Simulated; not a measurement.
# Debye temperature of GaAs from its elastic constants, and the heat capacity at 150 K

How fast a GaAs device warms under a pulse of power depends on its heat capacity. The elastic constants are often at hand when the vibrational spectrum is not, so it is useful to know whether they suffice in the range between the lowest temperatures and the classical limit. The first attempt below contains an error in the Debye temperature, which a count of modes brings to light and which is then corrected.

## From a crystal to an isotropic solid

Zincblende GaAs is elastically anisotropic, while the Debye model wants one mean sound velocity. In a random polycrystal, uniform strain in all grains gives Voigt's upper bound on the shear modulus, and uniform stress gives Reuss's lower bound. Hill's mean of the two is an approximation, not a further bound. The resulting isotropic solid carries one longitudinal and two transverse waves,

$$\rho v_l^2=K+\tfrac43G,\qquad \rho v_t^2=G .$$

Each wave contributes to the low-frequency density of modes in proportion to $\omega^2/v^3$, so the mean velocity must be an average of $v^{-3}$. Debye's approximation extends this spectrum up to a sharp cut-off. If each allowed wave vector takes up a volume $V$ of crystal, the cut-off is

$$q_D=\left(\frac{6\pi^2}{V}\right)^{1/3},\qquad k_B\Theta_D=\hbar v_mq_D .$$

| quantity | symbol | value | unit | origin |
| --- | --- | --- | --- | --- |
| elastic constant C₁₁, ions relaxed, 0 K | $C_{11}$ | 117.0 | GPa | computed [1] |
| elastic constant C₁₂, ions relaxed, 0 K | $C_{12}$ | 53.07 | GPa | computed [1] |
| elastic constant C₄₄, ions relaxed, 0 K | $C_{44}$ | 58.63 | GPa | computed [1] |
| mean atomic mass | $\bar M$ | 72.322 | u | tabulated atomic mass (natural abundance) |
| volume an atom | $V_a$ | 21.986 | Å³ | computed [1] |
| temperature | $T$ | 150 | K | chosen condition |
| highest frequency of the computed spectrum | $\tilde\nu_{\max}$ | 285.3 | cm⁻¹ | computed [1] |
| geometric mean frequency of the computed spectrum | $\tilde\nu_{\log}$ | 158.5 | cm⁻¹ | computed [1] |

[1] Computed: unnamed code, DFT LDA, scalar-relativistic, plane waves, PAW.

Constants: $u$ = 1.6605×10⁻²⁷ kg; $\hbar$ = 1.0546×10⁻³⁴ J s; $k_B$ = 1.3806×10⁻²³ J/K; $R$ = 8.3145 J/(mol K); $hc/k_B$ = 1.4388 K per cm⁻¹; $h$ = 6.6261×10⁻³⁴ J s.

The computed values come from the runs listed next. Starting structures of one or more of them came from the Crystallography Open Database.

The runs behind the computed values (settings):

| task | program | k mesh | q mesh or supercell | cutoff | occupations | volume an atom (Å³) | gap on the mesh (eV) |
| --- | --- | --- | --- | --- | --- | --- | --- |
| elastic | unnamed code | 10×10×10 | none | 420 eV | fixed | 21.986 | 0.49 |
| phonons by linear response | unnamed code | 12×12×12 | 4×4×4 | 420 eV | fixed | 21.989 | 0.49 |

## Moduli and velocities

In a cubic crystal both bounds give the same bulk modulus:

$$K=\frac{C_{11}+2C_{12}}3=\frac{117.0+2\times53.07}{3}=74.38\ \text{GPa}.$$

The shear moduli are

$$G_V=\frac{C_{11}-C_{12}+3C_{44}}5=\frac{63.93+3\times58.63}{5}=47.96\ \text{GPa},$$

$$G_R=\frac{5(C_{11}-C_{12})C_{44}}{4C_{44}+3(C_{11}-C_{12})}=\frac{5\times63.93\times58.63}{426.3}=43.96\ \text{GPa},$$

$$G=\frac{47.96+43.96}{2}=45.96\ \text{GPa}.$$

With 1 Å³ = $10^{-30}$ m³, the density is

$$\rho=\frac{\bar M}{V_a}=\frac{72.322\times1.6605\times10^{-27}}{21.986\times10^{-30}}=5462\ \text{kg/m}^3 .$$

The velocities follow, with 1 GPa = $10^9$ Pa:

$$v_l=\sqrt{\frac{135.7\times10^9}{5462}}=4984\ \text{m/s},\qquad
v_t=\sqrt{\frac{45.96\times10^9}{5462}}=2901\ \text{m/s},$$

$$v_m=\left[\frac13\left(\frac1{4984^3}+\frac2{2901^3}\right)\right]^{-1/3}=3218\ \text{m/s}.$$

The mean lies close to $v_t$, because there are two transverse waves and the slower waves weigh more.

## The first Debye temperature

A crystal has as many allowed wave vectors as primitive cells. The cell holds two atoms, which suggests $V=2V_a$:

$$\Theta_D=\frac{1.0546\times10^{-34}}{1.3806\times10^{-23}}\times3218\times\left(\frac{6\pi^2}{2\times21.986\times10^{-30}}\right)^{1/3}=271.5\ \text{K}.$$

## A count of modes

At high temperature every mode contributes $k_B$ to the heat capacity, and a mole of atoms must reach $3R$. A sphere of radius $q_D$ holds $q_D^3/(6\pi^2)$ wave vectors per unit volume, each with three polarisations. With $V=2V_a$ this makes $3/(2V_a)$ modes per unit volume, or one and a half per atom. The limit would be $3R/2$, half of what it must be.

The number of wave vectors was right for the real crystal, but each of them carries six modes there: three acoustic and three optical. The sphere above held the acoustic ones alone. Debye's heat capacity represents all $3N$ modes of $N$ atoms by three sound branches, so these branches must extend to a larger sphere, with $V=V_a$:

$$\Theta_D=7.639\times10^{-12}\times3218\times\left(\frac{6\pi^2}{21.986\times10^{-30}}\right)^{1/3}=342.0\ \text{K}.$$

The usual heat capacity formula would have hidden the fault at high temperature, since its prefactor enforces $3R$ for any $\Theta_D$.

## Heat capacity at 150 K

A mode with $t=\hbar\omega/k_BT$ contributes $k_Bt^2e^t/(e^t-1)^2$. Summed over the Debye spectrum, this gives for a mole of atoms

$$C_D=\frac{9R}{x_D^3}\,I,\qquad I=\int_0^{x_D}\frac{t^4e^t}{(e^t-1)^2}\,dt,\qquad x_D=\frac{\Theta_D}{T}=\frac{342.0}{150}=2.280 .$$

The integrand is evaluated at nine even points.

Integrand t⁴eᵗ/(eᵗ − 1)² at 9 even points from 0 to the upper limit (arithmetic):

| t | integrand | Simpson weight |
| --- | --- | --- |
| 0 | 0 | 1 |
| 0.2850 | 0.08068 | 4 |
| 0.5700 | 0.3162 | 2 |
| 0.8550 | 0.6881 | 4 |
| 1.140 | 1.168 | 2 |
| 1.425 | 1.719 | 4 |
| 1.710 | 2.305 | 2 |
| 1.995 | 2.886 | 4 |
| 2.280 | 3.430 | 1 |

Simpson's rule takes a third of the step, $0.2850/3$, times the weighted sum of the integrand, and gives $I=3.088$. Hence

$$C_D=\frac{9\times8.3145\times3.088}{2.280^3}=19.50\ \text{J/(mol K)}.$$

For a view of the spectrum behind this number, the cut-off is also expressed as a wavenumber:

$$\tilde\nu_D=\frac{342.0}{1.4388}=237.7\ \text{cm}^{-1}.$$

| quantity | this estimate | held against | unit | estimate less reference |
| --- | --- | --- | --- | --- |
| heat capacity at 150 K, against the sum over the computed phonon spectrum | 19.50 | 19.04 (a) | J/(mol K) | +0.46 (+2.4 %) |
| elastic Debye temperature, beside the one that reproduces the spectrum's mean square frequency (the high-temperature limit, a different moment) | 342.0 | 369.0 (a) | K | −27 (−7.3 %) |

(a) Full calculation, as in [1].

## What the agreement rests on

The reference heat capacity is a sum over phonons computed by linear response in the same approximation (LDA) and at practically the same volume. The comparison therefore tests mainly the Debye spectrum, not LDA against nature. The two calculations do not agree fully on the long waves: the transverse sound velocities of the interpolated phonon spectrum are about a tenth lower than the elastic constants give. At 150 K this matters little, since such slow modes contribute nearly $k_B$ each in either case. The Debye value is 2.4 % too high, so at this temperature the elastic constants suffice for an estimate within a few per cent.

The computed spectrum reaches 285.3 cm⁻¹, well above the Debye cut-off. Yet its geometric mean, 158.5 cm⁻¹, is lower than that of the Debye spectrum, which is $e^{-1/3}\tilde\nu_D$, roughly 170 cm⁻¹. The real spectrum is thus spread more widely: flat transverse acoustic branches add heat capacity, while stiff optical modes take it away. Part of the agreement is this cancellation.

The sign of the remainder can be argued from the expansion of a mode's heat capacity, $k_B(1-t^2/12+\dots)$. The leading correction depends on the mean square frequency, for which the spectrum asks for 369.0 K instead of 342.0 K. Differentiating $C_D$ gives

$$\frac{d\ln C_D}{d\ln\Theta_D}=\frac{x_D}{I}\,\frac{x_D^4e^{x_D}}{(e^{x_D}-1)^2}-3\approx-0.5 .$$

The higher Debye temperature would thus lower $C_D$ by about 4 %, somewhat more than the miss. At 150 K the higher terms of the expansion still count, and they return part of the reduction.

The elastic averaging is a smaller matter. Taking $G_V$ in place of $G$ raises $\Theta_D$ by about 2 % and lowers $C_D$ by about 1 %, less than half of the excess. The true angular average of $v^{-3}$ favours slow directions and gives no reason to go that high.

Against nature, an error of some 5 % in the elastic constants, not unusual for LDA, would shift $\Theta_D$ by 2 to 3 % and $C_D$ by a little over 1 %. The constants are also static values, without zero-point motion.

## Where the formula holds

The elastic Debye temperature belongs strictly to the limit $T\to0$, in GaAs to a few kelvin, where only long sound waves are excited. At some tens of kelvin the flat transverse branches make the model fall short, and a sum over the full phonon spectrum is needed. Well above $\Theta_D$ the choice of spectrum hardly matters; thermal expansion and anharmonic coupling between modes then become the main corrections to the harmonic result.

The crystal must also be much larger than the thermal wavelength. A wave with $h\nu=k_BT$ has a length $hv_m/(k_BT)$, roughly 0.15 µm at 1 K; in smaller pieces, discrete and surface modes take over. In heavily doped GaAs the free carriers add a term linear in $T$, which can matter at the lowest temperatures but is negligible beside the lattice at 150 K.

Measured cost of this study's runs, whether or not they are used above (LDA, GaAs, 2 atoms, cutoff 420 eV), on shared hosts:

| run | k-mesh | q-mesh | hardware | runs | wall time |
| --- | --- | --- | --- | --- | --- |
| cell relaxation | 10×10×10 | – | 4 threads of Intel Xeon Platinum 8488C (Sapphire Rapids) | 2 | 3.8 to 6 s each |
| elastic constants | 10×10×10 | – | 4 threads of Intel Xeon Platinum 8488C (Sapphire Rapids) | 1 | 18 s |
| cell relaxation | 12×12×12 | – | 1 × NVIDIA GB200 with 16 threads of Arm Neoverse V2 | 2 | 2.8 to 3.1 s each |
| DFPT phonons | 12×12×12 | 4×4×4 | 1 × NVIDIA GB200 with 16 threads of Arm Neoverse V2 | 1 | 14 s |
